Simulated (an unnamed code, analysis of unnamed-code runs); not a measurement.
# monolayer CaHBr with V_H

Question: what does V_H cost in monolayer CaHBr, which spin state does it take, and where do its states lie against the vacuum level? Model: a cell of 54 host atoms with 1 H taken out, with vacuum above and below.

Method: plane-wave PAW DFT, PBE; supercells relaxed in a periodic cell with vacuum, the primitive cell and the final single points with the Coulomb interaction cut along the normal, in the unnamed code.

## Step 1: The starting structure

The cell holds 53 atoms: 18 Ca, 17 H and 18 Br. Cell: a = 11.489 Å, b = 11.489 Å, c = 38.000 Å, α = 90.0°, β = 90.0°, γ = 90.0°. It derives from CaHBr (CaHBr monolayer (from P4/nmm)), repeated 3×3×1. Vacuum lies along c. Nearest the centre at fractional (0.500, 0.667, 0.500): Ca32 at 2.31 Å, Ca48 at 2.31 Å, Ca31 at 2.31 Å, Ca26 at 2.31 Å, H51 at 2.71 Å, H33 at 2.71 Å, H45 at 2.71 Å, H28 at 2.71 Å.

Structure file:

```xyz
53
Lattice="11.4891 0.0000 0.0000 0.0000 11.4891 0.0000 0.0000 0.0000 38.0000" Properties=species:S:1:pos:R:3
Ca    0.0000    0.0000   20.2971
Ca    1.9149    1.9149   17.7029
H     1.9149    0.0000   19.0000
H     0.0000    1.9149   19.0000
Br    1.9149    1.9149   21.6770
Br    0.0000    0.0000   16.3230
Ca    0.0000    3.8297   20.2971
Ca    1.9149    5.7446   17.7029
H     1.9149    3.8297   19.0000
H     0.0000    5.7446   19.0000
Br    1.9149    5.7446   21.6770
Br    0.0000    3.8297   16.3230
Ca    0.0000    7.6594   20.2971
Ca    1.9149    9.5743   17.7029
H     1.9149    7.6594   19.0000
H     0.0000    9.5743   19.0000
Br    1.9149    9.5743   21.6770
Br    0.0000    7.6594   16.3230
Ca    3.8297    0.0000   20.2971
Ca    5.7446    1.9149   17.7029
H     5.7446    0.0000   19.0000
H     3.8297    1.9149   19.0000
Br    5.7446    1.9149   21.6770
Br    3.8297    0.0000   16.3230
Ca    3.8297    3.8297   20.2971
Ca    5.7446    5.7446   17.7029
H     5.7446    3.8297   19.0000
H     3.8297    5.7446   19.0000
Br    5.7446    5.7446   21.6770
Br    3.8297    3.8297   16.3230
Ca    3.8297    7.6594   20.2971
Ca    5.7446    9.5743   17.7029
H     3.8297    9.5743   19.0000
Br    5.7446    9.5743   21.6770
Br    3.8297    7.6594   16.3230
Ca    7.6594    0.0000   20.2971
Ca    9.5743    1.9149   17.7029
H     9.5743    0.0000   19.0000
H     7.6594    1.9149   19.0000
Br    9.5743    1.9149   21.6770
Br    7.6594    0.0000   16.3230
Ca    7.6594    3.8297   20.2971
Ca    9.5743    5.7446   17.7029
H     9.5743    3.8297   19.0000
H     7.6594    5.7446   19.0000
Br    9.5743    5.7446   21.6770
Br    7.6594    3.8297   16.3230
Ca    7.6594    7.6594   20.2971
Ca    9.5743    9.5743   17.7029
H     9.5743    7.6594   19.0000
H     7.6594    9.5743   19.0000
Br    9.5743    9.5743   21.6770
Br    7.6594    7.6594   16.3230
```

The cell's shortest repeat is 11.5 Å.

## Step 2: The perfect sheet

One layer is cut from the bulk crystal and relaxed, atoms and in-plane cell, with the Coulomb interaction cut along the normal so that the layer doesn't feel its images.

Input file cell/input.yaml:

```yaml
crystal:
  lattice:
    - [3.858, 0.0, 0.0]
    - [0.0, 3.858, 0.0]
    - [0.0, 0.0, 29.22126]
  atoms:
    - { symbol: Ca, position: [0.0, 0.0, 0.5379019] }
    - { symbol: Ca, position: [0.5, 0.5, 0.4620981] }
    - { symbol: H, position: [0.5, 0.0, 0.5] }
    - { symbol: H, position: [0.0, 0.5, 0.5] }
    - { symbol: Br, position: [0.5, 0.5, 0.5893401] }
    - { symbol: Br, position: [0.0, 0.0, 0.4106599] }
  periodic: [true, true, false]
basis:
  ecutwfc: 420
  xc_grid: 2
hamiltonian:
  xc: pbe
kpoints:
  mp_grid: { grid: [9, 9, 1] }
scf:
  occupations: { method: fermi_dirac, width: 0.02 }
  max_iter: 60
relax:
  f_tol: 0.005
  max_steps: 60
  cell: {}
output:
  forces: true
checkpoint:
  write: "../cell.run"
  compress: false
  write_wavefunctions: false
  write_every: 100000
```

Command:

```bash
$ dft run input.yaml --threads 4 --pin off --max-ram 15073MiB --backend cpu --events-out ev --progress --plain --runs-dir out
```

Numbers of over 12 decimals in the logs are rounded to 6 here.

The log of the run:

```text
[... repeated set-up lines and file paths are left out, and long positions are rounded to six places ...]
Warning: crystal.periodic: the lattice vector that does not repeat stood 0.000° off the slab's normal, 29.221 Å along it as the deck builds it. [...]
crystal.periodic: the lattice vector that does not repeat stood 0.000° off the slab's normal, 29.221 Å along it as the deck builds it. [...]
Engine: dft, aarch64-unknown-linux-gnu
Pseudopotentials: kind: paw
Pseudopotential: Ca, paw, valence charge 10, recommended cutoff 420 eV (normal), Ca.paw
Pseudopotential: H, paw, valence charge 1, recommended cutoff 420 eV (normal), H.paw
Pseudopotential: Br, paw, valence charge 7, recommended cutoff 420 eV (normal), Br.paw
Functional definition: PBE
  parameter kappa = 0.804
  parameter beta = 0.066725
  exchange = pbe_x(kappa = kappa, mu = beta*pi^2/3)
  correlation = pbe_c(beta = beta)
Crystal: 6 atoms, lattice volume = 509.671 Å³
Basis set: ecut = 420 eV, 10043 PW (Γ), exchange–correlation on 54×54×480 points (8 copies of the dense FFT grid, shifted against one another)
Bands: 24, of which v1, the nominal top of the filled ones, is band 18 counted from 1 (17 counted from 0)
Symmetry: 16 space group operations
Space group: P4/nmm (ITA 129), of the structure as read, at distance tolerance 8.0e-5 Å
k-points: 15 of 81
Non-local potential: Ca, projectors of the file, l = 0: 3, l = 1: 2, l = 2: 2
Non-local potential: H, projectors of the file, l = 0: 2, l = 1: 1
Non-local potential: Br, projectors of the file, l = 0: 2, l = 1: 2, l = 2: 2
PAW form: soft (Blöchl's): semilocal exchange-correlation on the pseudo side does not see the compensation charge
PAW one-centre angular grid: Ca, 110 points (default); XC on 64 Gauss nodes
PAW one-centre angular grid: H, 110 points (default); XC on 64 Gauss nodes
PAW one-centre angular grid: Br, 110 points (default); XC on 64 Gauss nodes
Initial density: superposition of atomic densities (neutral atoms: chi_scale 0, normalization atom), corrected by the library's trained network
Initial wavefunctions: pseudopotential atomic-orbital guess
Functional: x = pbe(κ = 0.804, μ = 0.219515), c = pbe(β = 0.066725)
SCF iter   1: F=—  HF=-9239.692435 eV  |F-HF|=—  |Δ(HF+E_count)|=         —  Δρ=5.28e-4  dr2=1.29e-3  ethr=1.77e-3  ⟨swp⟩=24.4  Hψ=4381  notcnv=0
preconditioner: auto → Resta (q_TF=auto, 1.754 Å⁻¹)  ε∞=1.7  [insulator: Δε(μ)=4.559 eV  Ē_g=9.119 eV  σ=0.020 eV  W_gap=1.00  n_scr=46 (ndim 8)  ℏωp=7.4 eV  f_vac=0.738  D(μ)=0.00/eV (n_scr^D=0)  ε∞_Penn≈1.7  vacuum switching on, ρ_ref=6.0e-3 e/Å³]
SCF iter   2: F=—  HF=-9239.694053 eV  |F-HF|=—  |Δ(HF+E_count)|=   1.62e-3  Δρ=2.48e-4  dr2=2.12e-4  ethr=3.58e-6  ⟨swp⟩=3.9  Hψ=1084  notcnv=0  defer=23
[...]
relax step   5: F+E_penalty+E_count = -9239.88227025 eV  Δ(F+E_penalty+E_count) = -3.422e-4 eV  max|allowed force component| = 7.491e-3 eV/Å  Δτ_max = 0.0018 Å  P = -0.046 N/m  Ω = 502.575 Å³  energy of the carried Pulay correction = +4.336e-4 eV  fix = [c, alpha, beta]  reactions: c +0.000 N/m  (5 SCF iters, dr2 threshold 2.83e-8 eV, accepted)
[...]
relax step   7: F+E_penalty+E_count = -9239.88191175 eV  Δ(F+E_penalty+E_count) = +4.108e-4 eV  max|allowed force component| = 1.252e-4 eV/Å  Δτ_max = 0.0000 Å  P = -0.006 N/m  Ω = 502.222 Å³  fix = [c, alpha, beta]  reactions: c +0.000 N/m  stress off target by 5.67e-3 N/m on what of the cell is left free  SCF on the basis re-selected at this cell (its energy is not comparable with the rows above)  (6 SCF iters)
basis re-selected at this cell: Δ(F+E_penalty+E_count) = +4.108e-4 eV, ΔP = -0.003 N/m vs the last step (what re-selecting the basis moved, of the pressure what is left beyond the Pulay correction that the steps carried, after the strain that the cell walked [...]
SCF converged after 6 iterations
Free energy (F): -9239.881912 eV
Harris-Foulkes:  -9239.881912 eV  (|F-HF|=9.09e-12)
Internal energy: -9239.881912 eV  (E = F + TS)
E sigma→0 (E₀):  -9239.881912 eV
Fermi energy:    -4.728091 eV
--- Per-component energies (eV) ---
  E_band       = -714.877536
  E_kinetic    = 851.267100
  E_local      = -51944.327522  (includes V_loc(G=0)·N_el)
  E_nonlocal   = 270.127856
  E_hartree    = 25418.480574
  E_xc         = -823.657644
  E_vxc        = -575.585818  (∫ρ·V_xc dr)
  E_paw        = -6210.796060  (= ΣΔE_a)
  E_vpaw       = -153.317890  (= ΣTr[D̂ρ^β])
  E_aug_tail   = -0.002470  (compensation charges beyond the density's cutoff)
  E_ewald      = 23199.026254
  E_smearing   = -0.000000  (= −TS)
  E_closure    = -0.000000  (closes the sum)
  Σ components = -9239.881912   (vs F -9239.881912, Δ=0.00e0)
--- Forces (eV/Å), atoms counted from 1 ---
  atom   1  Ca     0.00000000     0.00000000     0.00003535
  atom   2  Ca     0.00000000     0.00000000    -0.00003535
  atom   3  H      0.00000000     0.00000000     0.00000000
  atom   4  H      0.00000000     0.00000000     0.00000000
  atom   5  Br     0.00000000     0.00000000    -0.00012517
  atom   6  Br     0.00000000     0.00000000     0.00012517
  max |Σ_I F_I| component: 0.00e0 eV/Å
--- 2D stress c σ (N/m, compression-positive) ---
       -0.005672       0.000000       0.000000
        0.000000      -0.005672       0.000000
        0.000000       0.000000       0.000000
  P = ½ c Tr σ = -0.0057 N/m
--- Relaxed structure (6 steps of the walk, 6 accepted, 1 SCFs on fresh bases) ---
  F+E_penalty+E_count = -9239.88191175 eV   max|allowed force component| = 1.252e-4 eV/Å   (the final SCF, on the basis selected at the relaxed cell)
  cell:  # Å, volume = 502.2223 Å³
    - [3.829703, 0, 0.0]
    - [0, 3.829703, 0.0]
    - [0.0, 0.0, 34.242521162104]
  atoms:
    - { symbol: Ca, position: [0, 0, 0.464561] }
    - { symbol: Ca, position: [0.5, 0.5, 0.388801] }
    - { symbol: H, position: [0.5, 0, 0.426681] }
    - { symbol: H, position: [0, 0.5, 0.426681] }
    - { symbol: Br, position: [0.5, 0.5, 0.504858] }
    - { symbol: Br, position: [0, 0, 0.348504] }
```

Elapsed: 21 s, on 4 threads of Arm Neoverse V1, shared host; peak memory 0.79 GiB; 79 s of CPU time.

The in-plane vectors went from 3.858 and 3.858 Å, as in the bulk, to 3.830 and 3.830 Å; the layer is 5.35 Å thick between its outer atoms.

## Step 3: Does the sheet stay flat and symmetric?

The defect-free supercell is relaxed from atoms displaced by 0.08 Å at random. A buckling or a charge-density wave of the sheet itself would otherwise be counted to the defect.

Input file pristine.relax/input.yaml:

```yaml
crystal:
  lattice:
    - [11.4891102675, 0.0, 0.0]
    - [0.0, 11.4891102675, 0.0]
    - [0.0, 0.0, 17.0]
  atoms:
    - { symbol: Ca, position: [0.0, 0.0, 0.5762996164] }
    - { symbol: Ca, position: [0.1666666667, 0.1666666667, 0.4237003836] }
    - { symbol: H, position: [0.1666666667, 0.0, 0.5] }
    - { symbol: H, position: [0.0, 0.1666666667, 0.5] }
[... 44 atom lines left out ...]
    - { symbol: Ca, position: [0.6666666667, 0.6666666667, 0.5762996164] }
    - { symbol: Ca, position: [0.8333333333, 0.8333333333, 0.4237003836] }
    - { symbol: H, position: [0.8333333333, 0.6666666667, 0.5] }
    - { symbol: H, position: [0.6666666667, 0.8333333333, 0.5] }
    - { symbol: Br, position: [0.8333333333, 0.8333333333, 0.6574693043] }
    - { symbol: Br, position: [0.6666666667, 0.6666666667, 0.3425306957] }
basis:
  ecutwfc: 420
  xc_grid: 2
hamiltonian:
  xc: pbe
kpoints:
  mp_grid: { grid: [1, 1, 1] }
scf:
  occupations: { method: fermi_dirac, width: 0.01 }
  max_iter: 60
output:
  forces: true
relax:
  f_tol: 0.015
  max_steps: 100
  random_displacement: { amplitude: 0.08, seed: 8716 }
```

The log of the run:

```text
[...]
Crystal: 54 atoms, lattice volume = 2243.994 Å³
Basis set: ecut = 420 eV, 43817 PW (Γ), exchange–correlation on 160×160×240 points (8 copies of the dense FFT grid, shifted against one another)
Bands: 216, of which v1, the nominal top of the filled ones, is band 162 counted from 1 (161 counted from 0)
Symmetry: 1 space group operations
k-points: 1
[...]
SCF iter   1: F=—  HF=-83157.807454 eV  |F-HF|=—  |Δ(HF+E_count)|=         —  Δρ=7.51e-4  dr2=1.14e-2  ethr=1.77e-3  ⟨swp⟩=12.0  Hψ=1321  notcnv=0  defer=23
[...]
SCF iter   6: F=-83157.838648 eV  HF=-83157.838648 eV  |F-HF|=1.36e-7  |Δ(HF+E_count)|=   1.42e-6  Δρ=2.25e-6  dr2=1.11e-7  ethr=1.10e-9  ⟨swp⟩=2.0  Hψ=638  notcnv=0
SCF 1 converged in 6 iterations: F = -83157.838648 eV  dr2 = 1.11e-7
[...]
- { symbol: Br, position: [0.000444, 0.666012, 0.343059] }
    - { symbol: Ca, position: [0.333745, -0.000635, 0.576444] }
    - { symbol: Ca, position: [0.500406, 0.166040, 0.423776] }
    - { symbol: H, position: [0.500400, -0.000620, 0.500113] }
    - { symbol: H, position: [0.333753, 0.166025, 0.500108] }
    - { symbol: Br, position: [0.500427, 0.166009, 0.657148] }
    - { symbol: Br, position: [0.333748, -0.000605, 0.343055] }
[...]
- { symbol: Ca, position: [0.667110, 0.332656, 0.576433] }
    - { symbol: Ca, position: [0.833759, 0.499346, 0.423779] }
    - { symbol: H, position: [0.833751, 0.332658, 0.500102] }
    - { symbol: H, position: [0.667107, 0.499338, 0.500116] }
    - { symbol: Br, position: [0.833803, 0.499298, 0.657154] }
    - { symbol: Br, position: [0.667118, 0.332709, 0.343069] }
    - { symbol: Ca, position: [0.667101, 0.666000, 0.576448] }
    - { symbol: Ca, position: [0.833741, 0.832665, 0.423795] }
    - { symbol: H, position: [0.833743, 0.665981, 0.500096] }
    - { symbol: H, position: [0.667080, 0.832701, 0.500122] }
    - { symbol: Br, position: [0.833754, 0.832630, 0.657144] }
    - { symbol: Br, position: [0.667097, 0.666053, 0.343058] }
[key lines of the parts left out:]
SCF converged after 5 iterations
Free energy (F): -83158.481763 eV
Fermi energy:    0.435158 eV
```

Wall time 37 s (4 threads); peak memory 1.8 GiB; 2.4 min of CPU time.

At the zone centre alone the symmetric supercell lies within 9 meV an atom of the primitive cell's dense mesh.

It ends 0.002 eV below the symmetric cell, so the symmetric sheet is kept as the host.

## Step 4: Band edges against the vacuum level

With the interaction cut along the normal, the potential far from the sheet is the zero of energy, so band edges and defect states of different cells share one scale, as long as a cell has no dipole along the normal.

Input file host/input.yaml:

```yaml
crystal:
  lattice:
    - [3.8297034225, 0.0, 0.0]
    - [0.0, 3.8297034225, 0.0]
    - [0.0, 0.0, 38.0]
  atoms:
    - { symbol: Ca, position: [0.0, 0.0, 0.5341340389] }
    - { symbol: Ca, position: [0.5, 0.5, 0.4658659611] }
    - { symbol: H, position: [0.5, 0.0, 0.5] }
    - { symbol: H, position: [0.0, 0.5, 0.5] }
    - { symbol: Br, position: [0.5, 0.5, 0.570446794] }
    - { symbol: Br, position: [0.0, 0.0, 0.429553206] }
  periodic: [true, true, false]
basis:
  ecutwfc: 420
  xc_grid: 2
hamiltonian:
  xc: pbe
kpoints:
  mp_grid: { grid: [3, 3, 1] }
  band_path: { path: [VBM, CBM], npoints: 1 }
scf:
  occupations: { method: fixed }
  max_iter: 60
output:
  forces: true
  eigenvalues: true
  write_potential: true
  volumetric_format: npy
```

The log of the run:

```text
[...]
Crystal: 6 atoms, lattice volume = 557.332 Å³
Basis set: ecut = 420 eV, 10887 PW (Γ), exchange–correlation on 54×54×512 points (8 copies of the dense FFT grid, shifted against one another)
Bands: 24, of which v1, the nominal top of the filled ones, is band 18 counted from 1 (17 counted from 0)
Symmetry: 16 space group operations
[...]
k-points: 3 of 9
[...]
SCF iter   1: F=—  HF=-9239.829533 eV  |F-HF|=—  |Δ(HF+E_count)|=         —  Δρ=4.70e-4  dr2=7.98e-4  ethr=1.77e-3  ⟨swp⟩=10.3  Hψ=533  notcnv=0  defer=11
[...]
SCF iter   6: F=-9239.831145 eV  HF=-9239.831145 eV  |F-HF|=5.86e-8  |Δ(HF+E_count)|=   2.21e-7  Δρ=1.30e-6  dr2=9.12e-9  ethr=2.78e-10  ⟨swp⟩=42.0  Hψ=1195  notcnv=0
SCF 1 converged in 6 iterations: F = -9239.831145 eV  dr2 = 9.12e-9
[...]
NSCF: frozen V_eff on 10 k-points
[...]
WARN: The output density's exchange-correlation potential varies sharply where the density is thin. Do not read a vacuum level from v_tot or v_xc, or from such a field of the output density. [...]
SCF converged after 6 iterations
Free energy (F): -9239.831145 eV
[...]
Internal energy: -9239.831145 eV  (E = F + TS)
E sigma→0 (E₀):  -9239.831145 eV
Fermi energy:    -6.860565 eV
[...]
--- Forces (eV/Å), atoms counted from 1 ---
  atom   1  Ca     0.00000000     0.00000000     0.02065717
  atom   2  Ca    -0.00000000     0.00000000    -0.02065717
  atom   3  H      0.00000000     0.00000000    -0.00000000
  atom   4  H      0.00000000     0.00000000     0.00000000
  atom   5  Br     0.00000000     0.00000000    -0.02262347
  atom   6  Br    -0.00000000     0.00000000     0.02262347
  max |Σ_I F_I| component: 6.94e-18 eV/Å
--- Band table (eV) ---
[...]
[... further k-points left out ...]
```

Wall time 5.9 s (4 threads); peak memory 0.6 GiB; 22 s of CPU time.

Reading the cycles: dr2 is the Hartree energy of the density residual (eV), the measure of convergence; HF is the Harris–Foulkes estimate of the energy, which meets the free energy F at convergence.

The band edges were searched for over the zone, on the density of this mesh. The valence top lies 6.85 eV and the conduction bottom 2.63 eV below the vacuum level: a gap of 4.22 eV.

(Part 1 of 2 ends here.)

[Logs are printed without paths, hosts, clocks, repeated set-up lines and the standing remarks that a program may print on its own settings, such as how far it seeks lower states.]

[Hosts, paths, dates, database ids (printed as entryN), source tags and the programs' standing remarks are cut or masked in the printed files.]

[Maps of the electrostatic potential energy from the unnamed code leave out the sawtooth potential of an applied field or a dipole correction, so their vacuum need not be flat.]
